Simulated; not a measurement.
# The (100) face of fcc Cu (10-atom slab): surface electronic structure, part 2 of 3

How far below the vacuum do the levels of the (100) face of fcc Cu (10-atom slab) lie, and where along the normal do they sit?

What experiments report for this system:
- Work function, clean Cu(100) surface: 4.65 eV (UPS (He I) secondary electron cut-off, normal emission; single crystal cleaned by Ar+ bombardment and annealing in UHV). “Self-assembly of the chiral donor-acceptor molecule DCzDCN on Cu(100)”, 2023, arxiv:2310.19534.
- Work function, bare Cu(100) surface: 4.73 eV (clean single crystal surface, literature value; cited literature value, quoted in passing; measurement method and temperature not given). Quoted in “Contrasting Mechanisms for Photodissociation of Methyl Halides Adsorbed on Thin Films of C6H6 and C6F6”, 2021, arxiv:2101.10381.

DFT, PBEsol, plane-wave PAW, scalar-relativistic; PAW set soft_1.

So far, work function, upper face (eV): step 2 (relaxing the atoms) 4.61.

**3. Bands by layer**

This is the main run. States are solved along the surface zone's path and weighed by where they lie along the normal, since photoemission sees the top layers.

input.yaml reads:

```yaml
crystal:
  lattice:
    - [2.556191014, 0.0, 0.0]
    - [0.0, 2.556191014, 0.0]
    - [0.0, 0.0, 30.2675]
  atoms:
    - { symbol: Cu, position: [0.0, 0.0, 0.7607329169] }
    - { symbol: Cu, position: [0.5, 0.5, 0.7048615681] }
    - { symbol: Cu, position: [0.0, 0.0, 0.6470474827] }
    - { symbol: Cu, position: [0.5, 0.5, 0.589576278] }
    - { symbol: Cu, position: [0.0, 0.0, 0.529858759] }
    - { symbol: Cu, position: [0.5, 0.5, 0.470141241] }
    - { symbol: Cu, position: [0.0, 0.0, 0.410423722] }
    - { symbol: Cu, position: [0.5, 0.5, 0.3529525173] }
    - { symbol: Cu, position: [0.0, 0.0, 0.2951384319] }
    - { symbol: Cu, position: [0.5, 0.5, 0.2392670831] }
kpoints:
  mp_grid: { grid: [14, 14, 1] }
scf:
  occupations: { method: fermi_dirac, width: 0.05 }
  n_extra_bands: 10
hamiltonian:
  xc: pbesol
  pseudopotentials: { kind: paw, paw: { folder: soft_1 }, xc_functional: pbe }
output:
  forces: true
  write_potential: true
  volumetric_format: []
  dos:
    projected: true
    de: 0.05
    e_range: [-30, 12]
    method: { smearing: { sigma: 0.15, scheme: gaussian } }
  eigenstates:
    kpoints:
      - [0.5, 0.5, 0.0]
      - [0.475, 0.475, 0.0]
      - [0.45, 0.45, 0.0]
      - [0.425, 0.425, 0.0]
      - [0.4, 0.4, 0.0]
      - [0.375, 0.375, 0.0]
      # [... 40 more points ...]
      - [0.5, 0.42857143, 0.0]
      - [0.5, 0.46428571, 0.0]
    e_range: [-8.0, 4.0]
    unfold:
      supercell_matrix: [[1, 0, 0], [0, 1, 0], [0, 0, 1]]
      layers:
        axis: 3
        edges: [0.107112, 0.324045, 0.415221, 0.584779, 0.675954, 0.892887]
```

Command:

```console
> dft run input.yaml --threads 4 --pin off --max-ram 11264MiB --backend cpu --events-out ev --progress --plain --runs-dir out
```

Numbers of over 12 decimals in the logs are rounded to 6 here.

What it wrote:

```text
[...]
Crystal: 10 atoms, lattice volume = 197.771 Å³
Basis set: ecut = 420 eV, 3913 PW (Γ), exchange–correlation on 36×36×432 points (8 copies of the dense FFT grid, shifted against one another)
Bands: 105, of which v1, the nominal top of the filled ones, is band 95 counted from 1 (94 counted from 0)
Symmetry: 16 space group operations
[...]
k-points: 36 of 196
[...]
SCF iter   1: F=—  HF=-65896.639167 eV  |F-HF|=—  |Δ(HF+E_count)|=         —  Δρ=2.20e-1  dr2=5.69e1  ethr=3.10e-3  ⟨swp⟩=6.2  Hψ=14354  notcnv=0  defer=3
[...]
SCF iter  12: F=-65886.262296 eV  HF=-65886.262295 eV  |F-HF|=1.60e-7  |Δ(HF+E_count)|=   4.48e-7  Δρ=6.54e-6  dr2=6.15e-8  ethr=5.26e-11  ⟨swp⟩=16.6  Hψ=31662  notcnv=0
SCF 1 converged in 12 iterations: F = -65886.262296 eV  dr2 = 6.15e-8
[...]
NSCF: frozen V_eff on 48 k-points
[...]
SCF converged after 12 iterations
Free energy (F): -65886.262296 eV
[...]
Internal energy: -65886.233445 eV  (E = F + TS)
E sigma→0 (E₀):  -65886.247870 eV
Entropy (-TS):   -0.028851 eV (-2.885 meV/atom)
Fermi energy:    7.802252 eV
[...]
--- Forces (eV/Å), atoms counted from 1 ---
  atom   1  Cu     0.00000000     0.00000000     0.00283466
  atom   2  Cu     0.00000000     0.00000000     0.02612727
  atom   3  Cu     0.00000000     0.00000000    -0.01300502
  atom   4  Cu     0.00000000    -0.00000000    -0.27517603
  atom   5  Cu    -0.00000000     0.00000000    -0.01721276
  atom   6  Cu     0.00000000     0.00000000     0.01721276
  atom   7  Cu     0.00000000     0.00000000     0.27517603
  atom   8  Cu     0.00000000     0.00000000     0.01300502
  atom   9  Cu     0.00000000     0.00000000    -0.02612727
  atom  10  Cu     0.00000000     0.00000000    -0.00283466
  max |Σ_I F_I| component: 1.43e-17 eV/Å
--- Band table (eV; the first three rows and the last of 36) ---
  k-point 0: bands = [... 91 lower, 6.3262, 6.3262, 6.3441, 6.3443, 6.3750, 6.3750, 6.5447, 7.6508, ... 6 higher]
  k-point 1: bands = [... 91 lower, 6.2375, 6.2391, 6.2973, 6.2975, 6.3643, 6.3848, 6.8866, 7.9320, ... 6 higher]
  k-point 2: bands = [... 91 lower, 6.2191, 6.2521, 6.2898, 6.3743, 6.3762, 6.5740, 7.4533, 8.5463, ... 6 higher]
  k-point 35: bands = [... 91 lower, 9.3502, 9.9439, 9.9439, 10.9547, 10.9547, 12.0592, 12.0592, 13.3026, ... 6 higher]
```

It took 27 s on 4 threads of AMD EPYC 7B13 (Zen 3), shared host; peak memory 1.3 GiB.

Reading the cycles: dr2 is the Hartree energy of the density residual (eV), the measure of convergence; HF is the Harris–Foulkes estimate of the energy, which meets the free energy F at convergence.

Numbers from this step:

```yaml
free_energy: -65886.2623 eV
energy_at_zero_smearing: -65886.2479 eV
smearing_term_ts: 0.02885 eV
fermi_energy: 7.802 eV
zero_of_energy: Fermi level
share_of_occupied_states_in_no_projected_shell: 0.0148 of the occupied states in the window
dos_at_the_fermi_level: 3.622 states/eV/cell
work_function_upper_face: 4.655 eV
work_function_lower_face: 4.655 eV
```

A(k,E), total over k along the path and E. Zero: Fermi level.

Ten even steps from '_' (0.0 eV⁻¹) to '@' (31.5 eV⁻¹), each cell a mean:
```
..________________________________________________..______..
..________________________________________________..____....
________________________________________________..........__
________________________________________________......______
________________________________________..__..::::..________
________________________________________..--==::____________
________________________________________::::..______________
....__..____..________..__..__________....______________....
@@%%%%++----------==++******++++====++++========++++**##%%@@
==++**##@@##**++****############++++--======------==++**++==
....::::::==####**++++++++++++++==++====----========--::....
......::::..::--++******++++**##%%%%@@%%%%%%**++====::......
......::--++======::::::::::::::------==++++****==::::......
------====++**==::......................______::--==--------
++++++++==::::::::::::::::::::::--::::..........::==++++++++
------....________..::......::::..__......::::====--::------
______..______________......__________..::--::______________
______________________________________..____________________
____________________________________________________________
____________________________________..______________________
____________________________________________________________
____________________________________________________________
```
Columns: k along the path (Å⁻¹) from 0 to 4.20; rows upwards: E (eV) from -7.7 to 2.34.

A(k,E), top over k along the path and E. Zero: Fermi level.

Values in eV⁻¹, 12 rows by 16 columns, each cell a mean:
```
0.6 0.3 0.2 0.2 0.2 0.4 0.2 0.3 0.3 0.2 0.2 0.0 0.0 0.7 0.6 0.6
0.2 0.3 0.2 0.2 0.3 0.3 0.4 0.3 0.2 0.3 0.4 0.0 0.5 0.8 0.6 0.2
0.0 0.3 0.3 0.3 0.2 0.2 0.3 0.3 0.2 0.2 0.4 1.0 1.6 0.7 0.1 0.0
0.2 0.3 0.4 0.4 0.4 0.3 0.2 0.3 0.3 0.3 0.5 1.4 0.4 0.1 0.1 0.2
4.3 3.6 2.3 1.9 2.3 3.1 3.4 3.4 2.8 2.8 3.0 2.3 2.2 2.4 3.5 4.3
1.8 2.5 3.8 4.5 4.3 3.8 3.8 3.7 3.8 3.6 2.6 2.6 3.3 3.3 2.6 1.8
0.9 1.2 2.0 2.0 2.6 2.8 2.5 2.7 3.1 3.5 4.1 4.3 3.1 2.1 1.1 0.9
2.5 2.9 2.8 2.8 2.0 1.0 0.9 0.9 1.2 1.4 0.9 0.5 1.5 2.4 2.9 2.5
1.8 1.4 0.8 0.5 0.6 1.2 1.2 1.3 1.1 0.7 1.0 1.7 1.6 1.3 1.4 1.7
0.1 0.1 0.3 0.4 0.3 0.2 0.3 0.3 0.2 0.4 0.6 0.3 0.1 0.0 0.1 0.1
0.0 0.0 0.0 0.3 0.3 0.2 0.1 0.2 0.3 0.4 0.2 0.0 0.0 0.0 0.0 0.0
0.0 0.0 0.0 0.2 0.3 0.3 0.2 0.2 0.3 0.3 0.0 0.0 0.0 0.0 0.0 0.0
```
Columns: k along the path (Å⁻¹) from 0 to 4.20; rows upwards: E (eV) from -7.7 to 2.34.

A(k,E), middle over k along the path and E. Zero: Fermi level.

Ten even steps from '_' (0.0 eV⁻¹) to '@' (9.0 eV⁻¹), each cell a mean:
```
____________________________________________________________
..________________________________________________....____..
__________________________________________________..__....__
________________________________________________..__....____
________________________________________..____::::..________
__________________________________________::==--..__________
________________________________________..--..______________
______________________________________....__________________
%%%%##++--::::::::--==++++++====--======--------==++++**##%%
====++**##**====++**************++==----====--::::----++====
....::::::==**##****++++++++++++==----==----====----==::....
......::::..::::++****++++++****##%%@@%%####**++++==::......
......::--==++++==--::::..::::::--======++++**++--::::......
::::--++++**++--::::....................______::======--::::
++****++==::..::::..............::......________..==******++
::::::....________................__....::--==++==::::::::::
________________________....__________..::::..______________
__________..__________________________..____________________
____________________________________________________________
____________________________________________________________
____________________________________________________________
____________________________________________________________
```
Columns: k along the path (Å⁻¹) from 0 to 4.20; rows upwards: E (eV) from -7.7 to 2.34.

Peaks of A(k,E) at the labelled points: for each region the eleven nearest the zero at most, each over 6 % of that point's highest, and the highest may be left out; weight and spread sum the levels within three half widths or 0.3 eV, so near peaks share levels. Peaks of the spectral function, the first 40 of 96 rows:

```csv
point,weight on,E (eV),A (1/eV),weight near the peak,rms spread of levels (eV)
M,total,-3.24,13.08,2,0
M,total,-2.76,13.07,2,0
M,total,-2.28,15.37,4,0.072
M,total,-2.14,16.47,6,0.126
M,total,-1.98,16.95,8,0.144
M,total,-1.78,30.01,16,0.159
M,total,-1.5,52.2,18,0.126
M,total,-1.12,14.13,2,0
M,total,1.54,12.57,2,0
M,total,2.14,12.88,2,0
M,top,-3.24,2.163,0.325,0
M,top,-2.76,2.648,0.406,0
M,top,-2.28,3.707,0.66,0.058
M,top,-2.14,1.711,1.016,0.141
M,top,-1.96,3.135,1.578,0.112
M,top,-1.78,7.728,3.787,0.144
M,top,-1.56,12.13,3.431,0.11
M,top,-1.12,6.448,1,0
M,top,1.54,1.417,0.223,0
M,top,2.14,2.919,0.455,0
M,middle,-3.24,4.117,0.635,0
M,middle,-2.76,3.328,0.505,0
M,middle,-2.28,5.168,1.552,0.072
M,middle,-2.14,6.488,1.823,0.104
M,middle,-1.98,2.982,1.977,0.162
M,middle,-1.78,6.497,2.646,0.147
M,middle,-1.66,6.454,4.752,0.137
M,middle,-1.44,15.71,3.922,0.084
M,middle,1.54,5.088,0.815,0
M,middle,2.14,1.782,0.271,0
Γ,total,-2.56,16.71,10,0.183
Γ,total,-2.4,21.36,14,0.185
Γ,total,-2.24,27.49,14,0.142
Γ,total,-2.12,37.86,16,0.167
Γ,total,-1.86,22.35,14,0.189
Γ,total,-1.62,25.7,13,0.155
Γ,total,-1.46,36.31,11,0.122
Γ,total,-1.26,9.783,7,0.071
Γ,total,-0.16,6.413,1,0
Γ,total,1.04,6.496,1,0
```

The DOS has structure finer than the step of the table below, so its rows give means over 0.5 eV, whole bins alone (the curve runs from -11.3 to 5.03 eV). Peaks (eV: height): total -2.98: 34.8, -1.68: 45.4; Cu 3d -1.68: 44.5; Cu 4s -6.47: 1.86, -5.38: 2.21, -4.97: 2.33, -0.07: 1.83; Cu 4p* 2.12: 1.78, 2.83: 2.08, 3.62: 1.99, 4.92: 2.61.

* holds the states left over by the projection beside any projected weight of its own. DOS against E, zero at the Fermi level; means over each step; values in states/eV/cell:

| E (eV) | total | Cu 3d | Cu 4s | Cu 4p* |
| --- | --- | --- | --- | --- |
| -10.0 | 2.2e-4 | 0 | 2.1e-4 | 0 |
| -9.5 | 0.127 | 1.1e-4 | 0.126 | 3.9e-4 |
| -9.0 | 0.504 | 0.00170 | 0.499 | 0.00299 |
| -8.5 | 0.708 | 0.00767 | 0.693 | 0.00686 |
| -8.0 | 0.904 | 0.0213 | 0.871 | 0.0116 |
| -7.5 | 1.26 | 0.0616 | 1.18 | 0.0202 |
| -7.0 | 1.28 | 0.111 | 1.14 | 0.0241 |
| -6.5 | 1.86 | 0.267 | 1.55 | 0.0392 |
| -6.0 | 2.18 | 0.547 | 1.58 | 0.0510 |
| -5.5 | 3.70 | 1.63 | 1.99 | 0.0840 |
| -5.0 | 8.03 | 5.81 | 2.10 | 0.123 |
| -4.5 | 15.1 | 13.4 | 1.57 | 0.192 |
| -4.0 | 19.8 | 18.9 | 0.561 | 0.298 |
| -3.5 | 24.0 | 23.0 | 0.526 | 0.418 |
| -3.0 | 32.8 | 31.5 | 0.809 | 0.534 |
| -2.5 | 31.3 | 30.4 | 0.574 | 0.342 |
| -2.0 | 36.4 | 35.6 | 0.609 | 0.206 |
| -1.5 | 30.4 | 29.4 | 0.823 | 0.134 |
| -1.0 | 4.65 | 3.17 | 1.24 | 0.234 |
| -0.5 | 3.22 | 1.43 | 1.32 | 0.473 |
| 0.0 | 3.36 | 1.15 | 1.58 | 0.634 |
| 0.5 | 2.71 | 0.643 | 1.23 | 0.836 |
| 1.0 | 2.92 | 0.563 | 1.36 | 0.999 |
| 1.5 | 3.04 | 0.418 | 1.26 | 1.35 |
| 2.0 | 2.29 | 0.227 | 0.764 | 1.30 |
| 2.5 | 2.44 | 0.202 | 0.754 | 1.48 |
| 3.0 | 1.91 | 0.132 | 0.519 | 1.26 |
| 3.5 | 2.80 | 0.167 | 1.08 | 1.55 |
| 4.0 | 2.70 | 0.147 | 1.16 | 1.40 |
| 4.5 | 2.91 | 0.149 | 1.30 | 1.46 |

This run's widths, added to any smearing of the DOS itself: Gaussian 0.6 eV, Lorentzian 0.05 eV plus 0.05 an eV of depth. The intensity by binding energy, zero at the Fermi level; values in % of the maximum within 13 eV:

| binding energy (eV) | 21.2 eV | 100 eV | 1486.7 eV | 9251.7 eV |
| --- | --- | --- | --- | --- |
| -1.0 | 0.676 | 0.653 | 0.701 | 1.45 |
| -0.5 | 1.14 | 1.07 | 1.24 | 4.79 |
| 0.0 | 3.85 | 3.34 | 4.71 | 37.3 |
| 0.5 | 7.70 | 6.95 | 9.09 | 60.8 |
| 1.0 | 21.5 | 21.5 | 22.6 | 64.9 |
| 1.5 | 76.5 | 77.0 | 76.7 | 90.1 |
| 2.0 | 99.0 | 98.9 | 99.1 | 98.0 |
| 2.5 | 88.5 | 87.1 | 89.0 | 90.3 |
| 3.0 | 81.7 | 77.2 | 83.4 | 90.8 |
| 3.5 | 64.9 | 60.6 | 66.6 | 74.4 |
| 4.0 | 51.1 | 47.6 | 52.8 | 70.9 |
| 4.5 | 36.4 | 33.5 | 38.7 | 88.0 |
| 5.0 | 18.8 | 16.9 | 21.4 | 92.0 |
| 5.5 | 8.25 | 7.21 | 10.6 | 81.9 |
| 6.0 | 3.93 | 3.31 | 5.86 | 68.7 |
| 6.5 | 2.33 | 1.87 | 4.03 | 60.5 |
| 7.0 | 1.53 | 1.19 | 2.98 | 51.4 |
| 7.5 | 1.10 | 0.812 | 2.35 | 44.6 |
| 8.0 | 0.804 | 0.581 | 1.83 | 36.2 |
| 8.5 | 0.604 | 0.433 | 1.40 | 28.2 |
| 9.0 | 0.445 | 0.328 | 0.987 | 19.2 |
| 9.5 | 0.313 | 0.251 | 0.580 | 9.48 |
| 10.0 | 0.229 | 0.199 | 0.335 | 3.79 |
| 10.5 | 0.186 | 0.168 | 0.242 | 2.03 |
| 11.0 | 0.159 | 0.144 | 0.196 | 1.38 |

Maxima picked by a test of local sharpness, so broad peaks and shoulders can be missing; peaks within 0.45 eV of a curve's cut are left out. Valence peaks, by row:

| photon energy (eV) | binding energy (eV) | height (% of the maximum within 13 eV) | main shell | its share (%) |
| --- | --- | --- | --- | --- |
| 21.2 | 1.9 | 100 | Cu 3d | 99.61 |
| 100 | 1.9 | 100 | Cu 3d | 99.9 |
| 1487 | 1.9 | 100 | Cu 3d | 98.87 |
| 9252 | 4.85 | 92.65 | Cu 4s | 81.92 |
| 9252 | 2.9 | 91.36 | Cu 3d | 65.37 |
| 9252 | 1.8 | 100 | Cu 3d | 69.29 |

The planar mean, electrostatic potential oscillates, so the rows of the table below give means over windows of 1.75 Å about each position, cut where the curve ends. Its maxima inside the range that stand out by 2 % of the span (Å: eV): 8.1: -3.43, 9.8: -2.58, 11.5: -2.94, 13.3: -1.82, 15.1: -1.79, 17.0: -1.82, 18.8: -2.94, 20.5: -2.58, 22.1: -3.43. Its minima: 7.3: -16.5, 9.0: -16.9, 10.6: -16.8, 12.5: -16.7, 14.3: -16.6, 16.0: -16.6, 17.8: -16.7, 19.6: -16.8, 21.3: -16.9, 23.0: -16.5.

From the Fermi level. The planar mean, electrostatic potential by z; means over each step:

| z (Å) | planar mean, electrostatic potential (eV) |
| --- | --- |
| 0.88 | 4.66 |
| 2.62 | 4.65 |
| 4.38 | 4.61 |
| 6.12 | -0.267 |
| 7.88 | -10.5 |
| 9.62 | -10.1 |
| 11.38 | -10.2 |
| 13.12 | -9.44 |
| 14.88 | -9.47 |
| 16.62 | -9.49 |
| 18.38 | -10.2 |
| 20.12 | -10.1 |
| 21.88 | -10.6 |
| 23.62 | -6.10 |
| 25.38 | 4.48 |
| 27.12 | 4.65 |
| 28.88 | 4.66 |

[end of part 2 of 3]

[Logs are printed without paths, hosts, clocks, repeated set-up lines and the standing remarks that a program may print on its own settings, such as how far it seeks lower states.]

[Hosts, paths, dates, database ids (printed as entryN), source tags and the programs' standing remarks are cut or masked in the printed files.]

[Maps of the electrostatic potential energy from the program leave out the sawtooth potential of an applied field or a dipole correction, so their vacuum need not be flat; work functions include it.]
